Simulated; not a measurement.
Planning a run of the program on WO3 (Cmcm). The input:

```yaml
crystal:
  lattice:
    - [10.95633148, -10.96300988, 0.0]
    - [5.47816574, 5.48150494, 0.0]
    - [0.0, 0.0, 15.3951268]
  atoms:
    - { symbol: W, position: [0.135857935, 0.2282841299, 0.375] }
    - { symbol: W, position: [0.114142065, 0.2717158701, 0.125] }
    - { symbol: O, position: [0.125, 0.25, 0.25] }
    - { symbol: O, position: [0.125, 0.25, 0.0] }
    - { symbol: O, position: [0.1232238449, 0.0015929397, 0.125] }
    - { symbol: O, position: [0.2492035301, 0.2535523103, 0.125] }
    - { symbol: O, position: [0.1267761551, 0.4984070603, 0.375] }
    - { symbol: O, position: [0.0007964699, 0.2464476897, 0.375] }
    - { symbol: W, position: [0.135857935, 0.2282841299, 0.875] }
    - { symbol: W, position: [0.114142065, 0.2717158701, 0.625] }
    - { symbol: O, position: [0.125, 0.25, 0.75] }
    - { symbol: O, position: [0.125, 0.25, 0.5] }
    - { symbol: O, position: [0.1232238449, 0.0015929397, 0.625] }
[... 109 atom lines left out ...]
    - { symbol: O, position: [0.875, 0.75, 0.75] }
    - { symbol: O, position: [0.875, 0.75, 0.5] }
    - { symbol: O, position: [0.8732238449, 0.5015929397, 0.625] }
    - { symbol: O, position: [0.9992035301, 0.7535523103, 0.625] }
    - { symbol: O, position: [0.8767761551, 0.9984070603, 0.875] }
    - { symbol: O, position: [0.7507964699, 0.7464476897, 0.875] }
kpoints:
  mp_grid: { grid: [1, 2, 1] }
hamiltonian:
  xc: lda
scf:
  occupations: { method: fixed }
gw:
  n_empty_bands: 1936
  ecut_chi: 60.0
  qp_bands: [v1, c1]
  qp_kpoints: band_edges
  screening: { model: contour_deformation }
```

```sh
dft run input.yaml --threads 16 --pin off --max-ram 36864MiB --backend cpu --events-out ev --progress --plain --runs-dir out
```

Q: Estimate wall time and host memory on 16 threads of Arm Neoverse V2, shared host.

It took 23 min; on shared hardware allow 12 min to 46 min. Peak host memory was 21 GiB. The sizes that set the cost: 36125 plane waves a state, 2 irreducible k points, 2448 bands summed, 1925 plane waves in the screening and 10 SCF cycles.

The screening grows as filled bands × empty bands × pairs of k points, times the square of the screening basis for the matrix.

[Paths, hosts, dates, memory and timing lines, banners, echoed tables and standing remarks are left out of the program output.]

[Logs are printed without paths, hosts, clocks, repeated set-up lines and the standing remarks that a program may print on its own settings, such as how far it seeks lower states.]

[Runs of the session that timed out or met a known fault of the program may be left out.]

[Cells called generated may have been cut or substituted from an entry of the Crystallography Open Database or the Materials Project.]

[Hosts, paths, dates, database ids (printed as entryN), source tags and the programs' standing remarks are cut or masked in the printed files.]
